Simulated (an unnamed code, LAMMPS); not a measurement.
# 42Ga2O3-58Al2O3 (mol %) with crystalline order left by the classical run (95 atoms) in motion

How do the atoms of 42Ga2O3-58Al2O3 (mol %) with crystalline order left by the classical run (95 atoms) move, and what local order do they keep?

Calculated with the unnamed code; Kohn-Sham DFT, revPBE, PAW (set soft_2), plane waves.

Most raw output is cut from this account.

**1. The structure**

The cell holds 95 atoms: 16 Ga, 22 Al and 57 O. Its edges and angles: a = 9.820 Å, b = 9.820 Å, c = 9.820 Å, α = 90.0°, β = 90.0°, γ = 90.0°. 95 atoms (16 Fe, 22 Al, 57 O) placed at random at 3.62 g/cm³, melted at 5000 K for 10 ps at fixed volume with the Morse and Coulomb pair potential with partial charges (Pedone, Malavasi, Menziani, Cormack and Segre, J. Phys. Chem. B 110, 11780 (2006)). Quenched from 5000 K to 300 K at 100 K/ps and fixed volume, held 10 ps at zero pressure, then minimised at fixed cell. Then Fe was replaced by Ga and the cell scaled by 1.006 (the potential has no terms for the new elements, so the cell is a start for a DFT relaxation).

Limits known from the start: The quench rate of 100 K/ps is many orders above laboratory rates, so the cell is likely richer in defects and strain than a real sample. The network of bonds at the start is that of the classical potential that made the cell. Only the Γ point is sampled, in a cell whose shortest periodic width is 10 Å.

**2. How the cell was made**

A classical potential makes the cell.

This step: classical MD, Morse and Coulomb pair potential with partial charges (Pedone, Malavasi, Menziani, Cormack and Segre, J. Phys. Chem. B 110, 11780 (2006)) (LAMMPS 22 Jul 2025 - Update 4).

in.lmp

```
# melt-quench of Fe16Al22O57
units metal
atom_style charge
boundary p p p
region box block 0 10.3205 0 10.3205 0 10.3205
create_box 3 box
mass 1 55.8450   # Fe
mass 2 26.9815   # Al
mass 3 15.9990   # O
create_atoms 1 random 16 544888 NULL overlap 1.5 maxtry 2000
create_atoms 2 random 22 544895 NULL overlap 1.5 maxtry 2000
create_atoms 3 random 57 544902 NULL overlap 1.5 maxtry 2000
pair_style hybrid/overlay pedone 5.5 coul/long 8.0
pair_coeff * * coul/long
pair_coeff 1 3 pedone 0.418981 1.620376 2.382183 2   # Fe-O
pair_coeff 2 3 pedone 0.361581 1.900442 2.164818 0.9   # Al-O
pair_coeff 3 3 pedone 0.042395 1.379316 3.618701 22   # O-O
set type 1 charge 1.8
set type 2 charge 1.8
set type 3 charge -1.2
kspace_style pppm 1.0e-4
neigh_modify delay 0 every 1 check yes
thermo_style custom step time temp pe press density
thermo_modify norm yes
timestep 0.002
thermo 100
min_style cg
minimize 1e-4 1e-4 200 2000
reset_timestep 0
velocity all create 5000 544889 mom yes dist gaussian
fix lim all nve/limit 0.05
fix lan all langevin 5000 5000 0.2 544890 zero yes
thermo 500
run 1000 post no
# [... 10 lines left out ...]
thermo 1666
fix md all npt temp 300 300 0.2 iso 0 0 2
run 5000 post no
unfix md
thermo 100
min_style cg
minimize 0 1e-3 2000 20000
write_dump all custom glass.dump id type xs ys zs modify sort id
```

Started as:

```
lmp -in in.lmp -log none -nocite
```

**3. Single point at the start**

A single point comes first, to see the forces before anything moves.

input.yaml

```yaml
crystal:
  lattice:
    - [9.81985, 0.0, 0.0]
    - [0.0, 9.81985, 0.0]
    - [0.0, 0.0, 9.81985]
  atoms:
    - { symbol: Ga, position: [0.4423, 0.91222, 0.70249] }
    - { symbol: Ga, position: [0.22053, 0.69405, 0.74208] }
    - { symbol: Ga, position: [0.71797, 0.04625, 0.88625] }
    - { symbol: Ga, position: [0.20706, 0.80497, 0.0287] }
    - { symbol: Ga, position: [0.02935, 0.46206, 0.30495] }
    - { symbol: Ga, position: [0.58349, 0.01844, 0.43022] }
    - { symbol: Ga, position: [0.98077, 0.05649, 0.11156] }
    - { symbol: Ga, position: [0.2915, 0.03675, 0.2305] }
    - { symbol: Ga, position: [0.56123, 0.49261, 0.37029] }
    - { symbol: Ga, position: [0.72144, 0.59049, 0.83636] }
    - { symbol: Ga, position: [0.7622, 0.49505, 0.10097] }
    - { symbol: Ga, position: [0.7802, 0.70738, 0.3804] }
    - { symbol: Ga, position: [0.01439, 0.51763, 0.95983] }
    - { symbol: Ga, position: [0.03175, 0.22893, 0.5426] }
    - { symbol: Ga, position: [0.92323, 0.27753, 0.80382] }
    - { symbol: Ga, position: [0.94386, 0.80664, 0.84851] }
    - { symbol: Al, position: [0.1323, 0.02251, 0.8056] }
    - { symbol: Al, position: [0.73488, 0.8139, 0.63184] }
    - { symbol: Al, position: [0.63157, 0.33219, 0.86404] }
    - { symbol: Al, position: [0.67443, 0.26073, 0.59164] }
    - { symbol: Al, position: [0.15368, 0.26084, 0.9836] }
    - { symbol: Al, position: [0.4006, 0.46994, 0.93322] }
    - { symbol: Al, position: [0.06931, 0.77994, 0.28114] }
    - { symbol: Al, position: [0.88531, 0.00728, 0.42201] }
    - { symbol: Al, position: [0.34372, 0.75761, 0.43061] }
    - { symbol: Al, position: [0.95571, 0.54738, 0.59586] }
    - { symbol: Al, position: [0.14083, 0.92371, 0.54771] }
    - { symbol: Al, position: [0.57623, 0.24606, 0.16022] }
    - { symbol: Al, position: [0.42401, 0.13751, 0.93669] }
    - { symbol: Al, position: [0.27405, 0.4506, 0.62264] }
    - { symbol: Al, position: [0.29809, 0.30015, 0.23118] }
    - { symbol: Al, position: [0.51496, 0.5908, 0.64648] }
    - { symbol: Al, position: [0.50713, 0.81429, 0.2168] }
    - { symbol: Al, position: [0.31132, 0.55731, 0.18322] }
    - { symbol: Al, position: [0.77354, 0.81159, 0.11235] }
    - { symbol: Al, position: [0.33966, 0.17266, 0.54038] }
    - { symbol: Al, position: [0.47463, 0.78111, 0.94491] }
    - { symbol: Al, position: [0.79087, 0.24308, 0.3328] }
    - { symbol: O, position: [0.09239, 0.85499, 0.69911] }
    - { symbol: O, position: [0.09974, 0.38029, 0.85886] }
    - { symbol: O, position: [0.92618, 0.37864, 0.63385] }
    - { symbol: O, position: [0.60349, 0.79215, 0.0621] }
    - { symbol: O, position: [0.07112, 0.92918, 0.9464] }
    - { symbol: O, position: [0.37894, 0.63741, 0.02192] }
    - { symbol: O, position: [0.85325, 0.85384, 0.49852] }
    - { symbol: O, position: [0.21977, 0.2912, 0.59062] }
    - { symbol: O, position: [0.32212, 0.82987, 0.85078] }
    - { symbol: O, position: [0.90394, 0.78369, 0.23223] }
    - { symbol: O, position: [0.44614, 0.30116, 0.86316] }
    - { symbol: O, position: [0.51706, 0.00134, 0.86261] }
    - { symbol: O, position: [0.73726, 0.33225, 0.19119] }
    - { symbol: O, position: [0.26812, 0.4099, 0.05316] }
    - { symbol: O, position: [0.86381, 0.65462, 0.70896] }
    - { symbol: O, position: [0.40395, 0.91822, 0.36976] }
    - { symbol: O, position: [0.42228, 0.48953, 0.52378] }
    - { symbol: O, position: [0.15429, 0.20012, 0.15523] }
    - { symbol: O, position: [0.28595, 0.01428, 0.62022] }
    - { symbol: O, position: [0.13451, 0.56345, 0.61895] }
    - { symbol: O, position: [0.46549, 0.39461, 0.22574] }
    - { symbol: O, position: [0.12621, 0.93197, 0.20201] }
    - { symbol: O, position: [0.35204, 0.53599, 0.77034] }
    - { symbol: O, position: [0.57127, 0.71592, 0.79199] }
    - { symbol: O, position: [0.69048, 0.59708, 0.25002] }
    - { symbol: O, position: [0.64666, 0.66051, 0.52981] }
    - { symbol: O, position: [0.59293, 0.48362, 0.97496] }
    - { symbol: O, position: [0.41891, 0.66808, 0.29779] }
    - { symbol: O, position: [0.97128, 0.19087, 0.97199] }
    - { symbol: O, position: [0.63452, 0.19826, 0.9947] }
    - { symbol: O, position: [0.09973, 0.67133, 0.89935] }
    - { symbol: O, position: [0.68654, 0.3669, 0.4506] }
    - { symbol: O, position: [0.86877, 0.07889, 0.2663] }
    - { symbol: O, position: [0.4064, 0.16472, 0.11289] }
    - { symbol: O, position: [0.37382, 0.88863, 0.10973] }
    - { symbol: O, position: [0.78063, 0.12895, 0.50134] }
    - { symbol: O, position: [0.59444, 0.9163, 0.59007] }
    - { symbol: O, position: [0.82986, 0.43092, 0.90098] }
    - { symbol: O, position: [0.93818, 0.58858, 0.42386] }
    - { symbol: O, position: [0.60114, 0.14425, 0.29775] }
    [... 11 atom lines left out ...]
    - { symbol: O, position: [0.81745, 0.95656, 0.0281] }
    - { symbol: O, position: [0.833, 0.68144, 0.98175] }
    - { symbol: O, position: [0.79432, 0.90287, 0.77242] }
    - { symbol: O, position: [0.96177, 0.30324, 0.37713] }
    - { symbol: O, position: [0.0214, 0.12297, 0.71528] }
    - { symbol: O, position: [0.65352, 0.86249, 0.30626] }
kpoints:
  mp_grid: { grid: [1, 1, 1] }
hamiltonian:
  xc: revpbe
scf:
  occupations: { method: fixed }
output:
  forces: true
```

Started as:

```
dft run input.yaml --threads 4 --pin off --max-ram 8192MiB --backend cpu --events-out ev --progress --plain --runs-dir out
```

Run time: 9.9 s. Hardware: 4 threads of Arm Neoverse V2, shared host; peak memory 1.3 GiB; 37 s of CPU time.

Numbers from this run:

```
free energy            : -104953.8133 eV
free energy per atom   : -1104.7770 eV/atom
SCF cycles             : 10
r.m.s. force component : 0.5775 eV/Å
longest force          : 2.183 eV/Å
Fermi energy           : 7.898 eV
```

The r.m.s. force component of 0.58 eV/Å sets the starting point.

Neighbours are counted within 2.49 Å (O-Al), 2.50 Å (O-Ga).

Length of the force by element and coordination:

```
element  coordination  atoms  mean length of the force (eV/Å)  spread  least   most
     Al           all     22                            0.806   0.314  0.331   1.72
     Al             4      7                            0.739   0.232  0.354   1.02
     Al             5      8                            0.757   0.106  0.572  0.873
     Al             6      7                            0.929    0.47  0.331   1.72
     Ga           all     16                            0.627   0.243  0.191   1.04
     Ga             4      1                            0.438       0  0.438  0.438
     Ga             5      3                            0.667   0.137  0.542  0.857
     Ga             6     11                            0.609   0.265  0.191   1.04
     Ga             7      1                            0.894       0  0.894  0.894
      O           all     57                             1.02   0.454  0.183   2.18
      O             3     29                             1.12   0.449  0.482   2.10
      O             4     25                            0.995   0.408  0.183   2.18
      O             5      3                            0.333  0.0904  0.224  0.445
```

**4. Dynamics at 300 K**

A Nosé–Hoover thermostat steers the temperature while disturbing the dynamics little. The time step is 1.0 fs.

Edit input.yaml of step 3 so:

```diff
@@ -15 +15,8 @@
   forces: true
+md:
+  timestep: 1.0
+  n_steps: 304
+  ensemble: nvt_nose_hoover
+  temperature: 300
+  initial_velocities: maxwell_boltzmann
+  seed: 3324
```

Run time: 23 min. Hardware: 4 threads; peak memory 1.4 GiB.

The program notes that it switched symmetry off.

The trajectory, sampled:

```
time (fs)  T (K)  potential (meV/atom)  conserved (meV/atom)
      0.0    300                   0.0                  0.00
     20.0    206                  12.1                  0.02
     41.0    233                   9.5                  0.02
     61.0    266                   6.6                  0.02
     81.0    266                   8.2                  0.02
    101.0    260                  10.7                  0.02
    122.0    296                   7.6                  0.01
    142.0    296                   8.6                  0.01
    162.0    288                  10.5                  0.02
    182.0    270                  13.5                  0.03
    203.0    298                  10.5                  0.03
    223.0    300                  10.7                  0.02
    243.0    303                  10.9                  0.02
    263.0    286                  13.5                  0.02
    284.0    323                   9.3                  0.01
    304.0    312                  11.1                  0.02
```

Mean square displacement from the first frame to the last: Ga 0.048 Å², Al 0.048 Å², O 0.065 Å².

The mean square displacement by time lag:

```
time lag (fs)  Al (Å²)  Ga (Å²)   O (Å²)
          1.0   2.6e-5   9.0e-6   4.5e-5
          7.0  0.00121   4.4e-4  0.00210
         13.0  0.00383  0.00146  0.00646
         19.0  0.00718  0.00300   0.0116
         26.0   0.0111  0.00530   0.0166
         32.0   0.0139  0.00759   0.0194
         38.0   0.0161   0.0101   0.0210
         45.0   0.0183   0.0132   0.0223
         51.0   0.0199   0.0159   0.0237
         57.0   0.0215   0.0186   0.0253
         63.0   0.0229   0.0214   0.0271
         70.0   0.0244   0.0245   0.0291
         76.0   0.0256   0.0270   0.0307
         82.0   0.0267   0.0294   0.0321
         89.0   0.0280   0.0319   0.0336
         95.0   0.0291   0.0339   0.0346
        101.0   0.0301   0.0358   0.0355
        107.0   0.0310   0.0374   0.0362
        114.0   0.0320   0.0391   0.0367
        120.0   0.0328   0.0403   0.0371
        126.0   0.0334   0.0414   0.0375
        133.0   0.0339   0.0424   0.0380
        139.0   0.0342   0.0431   0.0386
        145.0   0.0344   0.0436   0.0394
        152.0   0.0349   0.0440   0.0404
```

Over the second half of 304 fs the temperature averages 297 K with swings of 14 K r.m.s. The conserved energy stays within 0.037 meV/atom, peak to peak. From first frame to last O has the largest mean square displacement, 0.065 Å² at the end; the farthest move is 0.64 Å. The count of bonds goes from 202 in the first frame to 194 in the last, by one set of cutoffs: 10 pairs passed out of them and 2 came within. The run spans 0.30 ps, too short for its means to be equilibrium values.

**5. Local order late in the run**

The g(r) is a mean over the second half; what follows it is taken at the last frame.

Bonds before and after, by the cutoffs listed below:

```
pair  bonds before  bonds after  mean before (Å)  mean after (Å)  spread before (Å)  spread after (Å)
O-Al           110          109            1.867           1.872              0.164             0.130
O-Ga            92           85            2.034           1.986              0.139             0.134
```

Density 4.60 g/cm³, 9.968 Å³ an atom.

Mean of 14 frames. Pair distribution functions g(r), in bins of 0.2 Å:

```
r (Å)  total   O-O  O-Al  O-Ga  Al-Al  Al-Ga  Ga-Ga
 1.60   0.10  0.00  0.34  0.00   0.00   0.00   0.00
 1.80   2.50  0.00  6.96  2.78   0.00   0.00   0.00
 2.00   1.50  0.00  1.75  5.04   0.00   0.00   0.00
 2.20   0.26  0.00  0.26  0.90   0.00   0.00   0.00
 2.40   0.28  0.42  0.19  0.34   0.00   0.00   0.00
 2.60   1.06  2.46  0.14  0.26   1.18   0.29   0.00
 2.80   1.44  2.91  0.23  0.25   2.52   1.44   0.97
 3.00   1.25  2.21  0.42  0.23   1.21   2.26   1.99
 3.20   1.18  1.15  0.81  0.62   1.79   3.00   2.98
 3.40   1.04  0.47  1.16  1.03   1.43   2.60   2.21
 3.60   0.95  0.49  1.27  1.38   0.78   0.91   1.17
 3.80   0.78  0.61  1.02  0.99   0.45   0.62   0.21
 4.00   0.88  0.60  1.35  1.16   0.45   0.40   0.03
 4.20   1.00  0.51  1.63  1.35   0.70   0.63   0.07
 4.40   1.06  0.61  1.40  1.51   1.11   0.88   0.68
 4.60   0.99  0.84  1.05  1.42   0.76   0.64   0.78
 4.80   1.06  1.46  0.68  0.99   1.09   0.65   1.14
```

Bonds by pair of elements; cutoffs follow the first minimum of g(r), held within bounds set by covalent radii, and pairs that aren't listed don't count as bonded:

```
pair A-B  cutoff (Å)  bonds  mean length (Å)  spread (Å)  shortest (Å)  B about A  A about B
    O-Al        2.49    109             1.87        0.13          1.70       1.91       4.96
    O-Ga         2.5     85             1.99       0.134          1.73       1.49       5.31
```

How many atoms have how many bonded neighbours:

```
element  mean  2   3   4   5  6
     Al  4.96  0   0   6  11  5
     Ga  5.31  0   0   3   5  8
      O  3.40  1  32  24   0  0
```

Bond angles (no mean is given where the spread exceeds 20°):

```
  angle  count  mean (°)  spread (°)
 O-Al-O    221         -           -
 O-Ga-O    188         -           -
Al-O-Ga    123       112        18.1
Al-O-Al     72         -           -
Ga-O-Ga     46       110        16.5
```

Oxygen atoms by the number of network formers (Si, P, Ge, B, Al, As, Ga) bound to them:

```
network formers bound to O  O atoms  per cent
                         0        0         0
                         1        0         0
                         2        1       1.8
                         3       32      56.1
                         4       24      42.1
```

Network units: each former by its oxygen neighbours and how many of them bridge to another former:

```
former  O neighbours  bridging O  atoms
    Al             4           4      6
    Al             5           5     11
    Al             6           6      5
    Ga             4           4      3
    Ga             5           5      5
    Ga             6           6      8
```

Bond length by coordination (bonds to H left out):

```
element  coordination  atoms  mean bond length (Å)
     Al             4      6                  1.78
     Al             5     11                  1.87
     Al             6      5                  1.95
     Ga             4      3                  1.86
     Ga             5      5                  1.97
     Ga             6      8                  2.02
      O             2      1                  1.76
      O             3     32                  1.86
      O             4     24                  1.99
```

Rings of the network by King's shortest-path rule, up to 12 atoms, one path for each pair of neighbours; H, halogens, alkali and alkaline-earth atoms are left out, and the last column divides by all other atoms, bonded or not:

```
ring size (atoms)  rings  per network atom
                4     51             0.537
                6    125              1.32
                8     91             0.958
               10      2             0.021
```

First main peaks of g(r), for some of the pairs, lie near 2.7 Å (O-O), 1.8 Å (O-Al), 1.9 Å (O-Ga), 2.7 Å (Al-Al), 3.2 Å (Al-Ga) and 3.2 Å (Ga-Ga). By these cutoffs 50 % of Al atoms have 5, 50 % of Ga atoms have 6 and 56 % of O atoms have 3 bonded neighbours. 2 % of the oxygens bridge two formers (Al and Ga) and 0 % are non-bridging; 56 % join three; 42 % join four. The commonest Al unit has 5 oxygens, 5 of them shared with other formers (11 of 22 atoms). Rings of 6 atoms are the most common (46 % of those counted); sizes run from 4 to 10.

(Continued in part 2 of 2.)

[Logs are printed without paths, hosts, clocks, repeated set-up lines and the standing remarks that a program may print on its own settings, such as how far it seeks lower states.]

[Hosts, paths, dates, database ids (printed as entryN), source tags and the programs' standing remarks are cut or masked in the printed files.]
